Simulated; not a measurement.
# Magnetic state of YCo2Ge2 from several starts

Does YCo2Ge2 prefer parallel or opposed moments?

Main program and level: unnamed code; LDA; plane-wave spin-polarised DFT, collinear, default PAW files, self-consistent single point.

## Step 1: Starting point

It takes space group I4/mmm (No. 139, tetragonal). Conventional cell: a = 3.931 Å, b = 3.931 Å, c = 10.051 Å, α = 90.00°, β = 90.00°, γ = 90.00°. Y has 8 Ge at 3.07 Å and 8 Co at 3.19 Å nearest. Nearest to Co lie 4 Ge at 2.31 Å and 4 Co at 2.78 Å and 4 Y at 3.19 Å. Ge has 4 Co at 2.31 Å and 1 Ge at 2.59 Å and 4 Y at 3.07 Å nearest. Farther neighbours are not listed.

## Step 2: Start 1: ferro ++

The first start has every moment pointing the same way.

The input, input.yaml:

```yaml
crystal:
  lattice:
    - [-1.9653851079, 1.9653851079, 5.0255028353]
    - [1.9653851079, -1.9653851079, 5.0255028353]
    - [1.9653851079, 1.9653851079, -5.0255028353]
  atoms:
    - { symbol: "Y", position: [0.0, 0.0, 0.0] }
    - { symbol: Co, position: [0.75, 0.25, 0.5], spin: 2.0 }
    - { symbol: Co, position: [0.25, 0.75, 0.5], spin: 2.0 }
    - { symbol: Ge, position: [0.62888054, 0.62888054, 0.0] }
    - { symbol: Ge, position: [0.37111946, 0.37111946, 0.0] }
magnetization:
  spin_polarized: true
kpoints:
  mp_grid: { grid: [12, 12, 12] }
hamiltonian:
  xc: lda
scf:
  occupations: { method: fermi_dirac, width: 0.15 }
checkpoint:
  write: ground.run
  compress: false
  write_wavefunctions: false
  write_every: 100000
```

On the command line:

```
dft run input.yaml --threads 4 --pin off --max-ram 8192MiB --backend cpu --events-out ev --progress --plain --runs-dir out
```

Numbers of over 12 decimals in the logs are rounded to 6 here.

Output:

```text
basis.fft_grid_basis auto: the FFT boxes are laid along the combinations [[1, 0, 1], [0, 1, 1], [0, 0, 1]] of the cell's own vectors, 3.931, 3.931 and 5.743 Å long. The dense box has 27×27×40 points. Along the cell's own vectors, as sized, it would have 40×40×40, 2.19 times as many. Of the 16 symmetry operations that the crystal satisfies within crystal.symmetry.tolerance (time reversal apart; of a slab, those that k [...]
band count auto-derived: 48 (N_el = 73.0; filled up to band 37; 47 by the electrons, moments and atoms)
Engine: dft, x86_64-unknown-linux-gnu
Pseudopotentials: kind: paw
Pseudopotential: Y, paw, valence charge 11, recommended cutoff 420 eV (normal), Y.paw
Pseudopotential: Co, paw, valence charge 17, recommended cutoff 420 eV (normal), Co.paw
Pseudopotential: Ge, paw, valence charge 14, recommended cutoff 420 eV (normal), Ge.paw
Functional definition: SPW92
  exchange = slater_x
  correlation = pw_c
Crystal: 5 atoms, lattice volume = 77.649 Å³
Basis set: ecut = 420 eV, 1533 PW (Γ), FFT grids on a1+a3, a2+a3, a3
Bands: 48, of which v1, the nominal top of the filled ones, is band 37 counted from 1 (36 counted from 0)
Symmetry: 16 space group operations
Space group: I4/mmm (ITA 139), of the structure as read, at distance tolerance 4.3e-5 Å
Magnetic group: BNS 139.531 (UNI 1191), of the structure as read, at distance tolerance 4.3e-5 Å
k-points: 163 of 1728
Non-local potential: Y, projectors of the file, l = 0: 3, l = 1: 2, l = 2: 2, l = 3: 1
Non-local potential: Co, projectors of the file, l = 0: 3, l = 1: 2, l = 2: 3, l = 3: 1
Non-local potential: Ge, projectors of the file, l = 0: 2, l = 1: 2, l = 2: 3, l = 3: 1
PAW form: soft (Blöchl's): semilocal exchange-correlation on the pseudo side does not see the compensation charge
PAW frozen core: Y, regenerated for the run's functional, and the local potential with it (the file was generated under x = pbe(κ = 0.804, μ = 0.219515), c = pbe(β = 0.066725))
PAW frozen core: Co, regenerated for the run's functional, and the local potential with it (the file was generated under x = pbe(κ = 0.804, μ = 0.219515), c = pbe(β = 0.066725))
PAW frozen core: Ge, regenerated for the run's functional, and the local potential with it (the file was generated under x = pbe(κ = 0.804, μ = 0.219515), c = pbe(β = 0.066725))
PAW one-centre angular grid: Y, 590 points (default); XC on 64 Gauss nodes
PAW one-centre angular grid: Co, 590 points (default); XC on 64 Gauss nodes
PAW one-centre angular grid: Ge, 590 points (default); XC on 64 Gauss nodes
Initial density: superposition of atomic densities (chi_scale 0.1, normalization cell, long waves kept (reshape's long-wave potential 0.00 eV rms))
Starting moments: Σ|m| = 4 μB on 2 of 5 sites
Initial wavefunctions: pseudopotential atomic-orbital guess
Functional: x = slater, c = lda
SCF iter   1: F=—  HF=-22307.043165 eV  |F-HF|=—  |Δ(HF+E_count)|=         —  Δρ=1.77e-1 (↑1.77e-1 ↓5.67e-2)  dr2=8.73e0  dr2_m=9.18e0  M=0.677 μB ∫|m|=0.930 μB  β_m=0.30  ethr=3.10e-3  ⟨swp⟩=5.6  Hψ=50948  notcnv=0
Mixer restart at iter 1: flushing history
preconditioner: auto → Kerker (q_TF=auto, 2.700 Å⁻¹)  [metal: Δε(μ)=0.003 eV  Ē_g=16.534 eV  σ=0.150 eV  W_gap=0.01  n_scr=32 (ndim 8)  ℏωp=31.3 eV  f_vac=0.000  D(μ)=3.92/eV (n_scr^D=32)]
spin=Collinear: Kerker preconditioning applied to the charge; magnetization (m = ρ↑ − ρ↓) channel mixes plain (no charge-response kernel on spin).
SCF iter   2: F=—  HF=-22303.512181 eV  |F-HF|=—  |Δ(HF+E_count)|=    3.53e0  Δρ=8.21e-2 (↑7.65e-2 ↓8.21e-2)  dr2=3.83e-1  dr2_m=4.36e0  M=0.730 μB ∫|m|=0.933 μB  β_m=0.44  ethr=3.10e-3  ⟨swp⟩=2.1  Hψ=33702  notcnv=0  defer=265
SCF iter   3: F=—  HF=-22305.263149 eV  |F-HF|=—  |Δ(HF+E_count)|=    1.75e0  Δρ=5.59e-2 (↑5.06e-2 ↓5.59e-2)  dr2=4.07e-1  dr2_m=1.97e0  M=0.414 μB ∫|m|=0.560 μB  β_m=0.70  ethr=5.25e-4  ⟨swp⟩=2.0  Hψ=33107  notcnv=0  defer=402
SCF iter   4: F=—  HF=-22306.435281 eV  |F-HF|=—  |Δ(HF+E_count)|=    1.17e0  Δρ=2.39e-2 (↑2.19e-2 ↓2.39e-2)  dr2=1.84e0  dr2_m=2.58e-3  M=0.039 μB ∫|m|=0.071 μB  β_m=0.72  ethr=5.25e-4  ⟨swp⟩=2.7  Hψ=30979  notcnv=0  defer=431
SCF iter   5: F=—  HF=-22306.114313 eV  |F-HF|=—  |Δ(HF+E_count)|=   3.21e-1  Δρ=1.37e-2 (↑8.94e-3 ↓1.37e-2)  dr2=1.98e-1  dr2_m=4.86e-3  M=-0.018 μB ∫|m|=0.022 μB  β_m=0.75  ethr=5.25e-4  ⟨swp⟩=2.3  Hψ=30176  notcnv=0  defer=469
SCF iter   6: F=—  HF=-22306.194049 eV  |F-HF|=—  |Δ(HF+E_count)|=   7.97e-2  Δρ=8.22e-3 (↑8.22e-3 ↓7.67e-3)  dr2=1.11e-1  dr2_m=6.14e-5  M=0.004 μB ∫|m|=0.009 μB  β_m=0.87  ethr=2.71e-4  ⟨swp⟩=2.0  Hψ=29972  notcnv=0  defer=475
SCF iter   7: F=—  HF=-22306.209374 eV  |F-HF|=—  |Δ(HF+E_count)|=   1.53e-2  Δρ=2.46e-3 (↑6.24e-4 ↓2.46e-3)  dr2=2.66e-3  dr2_m=1.56e-3  M=0.014 μB ∫|m|=0.021 μB  β_m=0.79  ethr=1.52e-4  ⟨swp⟩=2.0  Hψ=24776  notcnv=0  defer=480
SCF iter   8: F=—  HF=-22306.208810 eV  |F-HF|=—  |Δ(HF+E_count)|=   5.65e-4  Δρ=5.78e-4 (↑5.78e-4 ↓5.02e-4)  dr2=1.37e-4  dr2_m=1.82e-4  M=0.006 μB ∫|m|=0.009 μB  β_m=0.90  ethr=3.64e-6  ⟨swp⟩=1.9  Hψ=20148  notcnv=0  defer=466
SCF iter   9: F=—  HF=-22306.208897 eV  |F-HF|=—  |Δ(HF+E_count)|=   8.68e-5  Δρ=3.95e-4 (↑3.95e-4 ↓1.58e-4)  dr2=1.91e-4  dr2_m=1.10e-5  M=0.002 μB ∫|m|=0.003 μB  β_m=0.95  ethr=1.88e-7  ⟨swp⟩=2.2  Hψ=22563  notcnv=0  defer=466
SCF iter  10: F=—  HF=-22306.208900 eV  |F-HF|=—  |Δ(HF+E_count)|=   3.08e-6  Δρ=9.82e-5 (↑9.82e-5 ↓4.75e-5)  dr2=1.23e-5  dr2_m=5.27e-7  M=0.000 μB ∫|m|=0.001 μB  β_m=0.97  ethr=1.88e-7  ⟨swp⟩=2.0  Hψ=18343  notcnv=0  defer=466
SCF iter  11: F=—  HF=-22306.208899 eV  |F-HF|=—  |Δ(HF+E_count)|=   5.04e-7  Δρ=1.07e-5 (↑9.85e-6 ↓1.07e-5)  dr2=2.67e-7  dr2_m=1.97e-10  M=0.000 μB ∫|m|=0.000 μB  β_m=0.95  ethr=1.69e-8  ⟨swp⟩=2.0  Hψ=18745  notcnv=0  defer=466
SCF iter  12: F=—  HF=-22306.208899 eV  |F-HF|=—  |Δ(HF+E_count)|=   2.74e-8  Δρ=4.39e-6 (↑4.39e-6 ↓2.03e-6)  dr2=2.34e-8  dr2_m=1.15e-9  M=-0.000 μB ∫|m|=0.000 μB  β_m=0.98  ethr=3.66e-10  ⟨swp⟩=2.0  Hψ=19570  notcnv=0  defer=466
SCF iter  13: F=—  HF=-22306.208899 eV  |F-HF|=—  |Δ(HF+E_count)|=  6.04e-10  Δρ=1.72e-6 (↑1.72e-6 ↓1.61e-6)  dr2=6.89e-9  dr2_m=2.31e-12  M=-0.000 μB ∫|m|=0.000 μB  β_m=0.94  ethr=3.21e-11  ⟨swp⟩=1.1  Hψ=15690  notcnv=0  defer=466
SCF iter  14: F=-22306.208899 eV  HF=-22306.208899 eV  |F-HF|=1.44e-9  |Δ(HF+E_count)|=  4.11e-10  Δρ=7.10e-7 (↑7.10e-7 ↓7.01e-7)  dr2=1.62e-9  dr2_m=1.65e-13  M=0.000 μB ∫|m|=0.000 μB  ethr=9.44e-12  ⟨swp⟩=1.0  Hψ=34499  notcnv=0
SCF 1 converged in 14 iterations: F = -22306.208899 eV  dr2 = 1.62e-9
  greatest PAW one-centre occupation: 1.001 electrons in one spin orbital (limit 2), on the Co atom at site 2 (counted from 0), in its partial waves of l = 1
WARN: the starting moments were not kept: the SCF closed with an absolute magnetisation of 2.9e-7 μB, where they sum to 4 μB in size (2 sites). That is at most 0.1 of that sum. Measured as dr2_m measures the in/out step, that magnetisation stands 1.0e-14 eV from none, at or under the dr2_threshold of 1.0e-7 eV: it is no larger than a step whose dr2_m would equal this threshold. The system may hold no moment; this SCF [...]
SCF converged after 14 iterations
Magnetization: 0.0000 μB (36.5000 up, 36.5000 down)
Absolute magnetization: 0.0000 μB (∫|ρ↑−ρ↓|, with the PAW one-centre terms)
Spin contamination: 0.0000 ħ² per cell (⟨S²⟩ above its minimum at these occupations)
Per-site moments (μB) at R_I (Å): [(-2.060551686890211e-8, 1.264935), (2.4357434259099814e-9, 0.953646), (2.4357433478988396e-9, 0.953646), (4.794973138709076e-9, 0.953646), (4.794973267590217e-9, 0.953646)]
Free energy (F): -22306.208899 eV
Harris-Foulkes:  -22306.208899 eV  (|F-HF|=1.44e-9)
Internal energy: -22305.942269 eV  (E = F + TS)
E sigma→0 (E₀):  -22306.075584 eV
Entropy (-TS):   -0.266630 eV (-53.326 meV/atom)
Fermi energy:    14.413535 eV
--- Per-component energies (eV) ---
  E_band       = -811.960273
  E_kinetic    = 1446.870972
  E_local      = -12383.346757  (includes V_loc(G=0)·N_el)
  E_nonlocal   = 1823.664903
  E_hartree    = 5362.226540
  E_xc         = -641.691206
  E_vxc        = -743.744430  (∫ρ·V_xc dr)
  E_paw        = -9517.933421  (= ΣΔE_a)
  E_vpaw       = -1679.854082  (= ΣTr[D̂ρ^β])
  E_aug_tail   = 0.000508  (compensation charges beyond the density's cutoff)
  E_ewald      = -8400.716547
  E_core_change = 4.982739  (= ΣΔE_core)
  E_smearing   = -0.266630  (= −TS)
  E_closure    = 0.000000  (closes the sum)
  Σ components = -22306.208899   (vs F -22306.208899, Δ=0.00e0)
```

Wall time 25 s (4 threads of Intel Xeon 6975P-C (Granite Rapids), shared host); peak memory 1.1 GiB.

The site moment vanishes on all atoms.

The run ends non-magnetic by the rule used here (no moment over 0.15 μB; the largest is 0.000).

## Step 3: Start 2: antiferro +−

Now an order with opposed moments, at the same cutoff and smearing.

input.yaml, as its differences from that of step 2:

```diff
@@ -8,3 +8,3 @@
     - { symbol: Co, position: [0.75, 0.25, 0.5], spin: 2.0 }
-    - { symbol: Co, position: [0.25, 0.75, 0.5], spin: 2.0 }
+    - { symbol: Co, position: [0.25, 0.75, 0.5], spin: -2.0 }
     - { symbol: Ge, position: [0.62888054, 0.62888054, 0.0] }
```

Output:

```text
[...]
Crystal: 5 atoms, lattice volume = 77.649 Å³
Basis set: ecut = 420 eV, 1533 PW (Γ), FFT grids on a1+a3, a2+a3, a3
Bands: 48, of which v1, the nominal top of the filled ones, is band 37 counted from 1 (36 counted from 0)
Symmetry: 8 space group operations
[...]
k-points: 163 of 1728 (time reversal used)
[...]
Starting moments: Σ|m| = 4 μB on 2 of 5 sites
Starting magnetic order: antiferromagnet; an inversion exchanges its spin sublattices: spin-degenerate at every k-point
[...]
SCF iter   1: F=—  HF=-22306.985965 eV  |F-HF|=—  |Δ(HF+E_count)|=         —  Δρ=1.28e-1 (↑1.28e-1 ↓1.28e-1)  dr2=8.73e0  dr2_m=8.43e0  M=-0.000 μB ∫|m|=1.020 μB  β_m=0.30  ethr=3.10e-3  ⟨swp⟩=5.4  Hψ=50669  notcnv=0  defer=156
[...]
SCF iter  14: F=-22306.208899 eV  HF=-22306.208899 eV  |F-HF|=3.52e-8  |Δ(HF+E_count)|=   3.12e-9  Δρ=3.86e-6 (↑3.86e-6 ↓3.39e-6)  dr2=3.63e-8  dr2_m=4.39e-11  M=-0.000 μB ∫|m|=0.000 μB  ethr=4.27e-11  ⟨swp⟩=1.0  Hψ=42649  notcnv=0
SCF 1 converged in 14 iterations: F = -22306.208899 eV  dr2 = 3.63e-8
[...]
SCF converged after 14 iterations
Magnetization: -0.0000 μB (36.5000 up, 36.5000 down)
Absolute magnetization: 0.0000 μB (∫|ρ↑−ρ↓|, with the PAW one-centre terms)
[...]
Per-site moments (μB) at R_I (Å): [(-1.1171732798086867e-9, 1.264935), (-5.079276863359612e-6, 0.953646), (4.754872443862573e-6, 0.953646), (5.442229710147883e-9, 0.953646), (5.442229530985385e-9, 0.953646)]
Free energy (F): -22306.208899 eV
[...]
Internal energy: -22305.942269 eV  (E = F + TS)
E sigma→0 (E₀):  -22306.075584 eV
Entropy (-TS):   -0.266630 eV (-53.326 meV/atom)
Fermi energy:    14.413549 eV
[...]
--- Band table (eV; the first three rows and the last of 326) ---
  k-point 0 ↑: bands = [... 33 lower, 13.6607, 13.6607, 13.7952, 13.9785, 14.2918, 16.8850, 16.8850, 17.4020, ... 7 higher]
  k-point 1 ↑: bands = [... 33 lower, 13.5677, 13.6232, 13.7235, 13.9741, 14.4393, 15.8532, 17.1223, 17.9083, ... 7 higher]
  k-point 2 ↑: bands = [... 33 lower, 13.4358, 13.5311, 13.5521, 13.9771, 14.6014, 15.0001, 17.6964, 18.1418, ... 7 higher]
  k-point 162 ↓: bands = [... 33 lower, 14.0777, 14.0777, 14.2918, 14.5372, 15.2744, 17.2606, 17.2606, 17.3026, ... 7 higher]
```

Run time: 2 min. Hardware: 4 threads; peak memory 1.4 GiB; 7.6 min of CPU time.

The site moment vanishes on all atoms.

The run ends non-magnetic by the rule used here (no moment over 0.15 μB; the largest is 0.000).

## Step 4: Results

- lowest state found: non-magnetic
- starts that kept a moment: 0 of 2

None of the 2 starts keeps a moment, so these runs find no magnetism at this level; orders in larger cells may still exist. The runs' energies spread over under 0.001 meV an atom.

To bear in mind: Only free energies at a smearing of 0.15 eV are compared; with states at the Fermi level the differences shift at zero width. Only 1 distinct end states were reached, which is no proof of the ground state: further patterns and wavevectors are not in the ranking. The cell is a computed entry of a database, at its computed volume; whether it is the phase that this substance takes at low temperature was not checked, so the results belong to this structure alone.

[Logs and program files are shortened in this print: banners, set-up blocks, solver, clock and traceback lines can be left out without a mark of their own.]

[Logs are printed without paths, hosts, clocks, repeated set-up lines and the standing remarks that a program may print on its own settings, such as how far it seeks lower states.]

[Hosts, paths, dates, database ids (printed as entryN), source tags and the programs' standing remarks are cut or masked in the printed files.]

[Where a cell is said to come from a database of computed structures, the database is the Materials Project.]
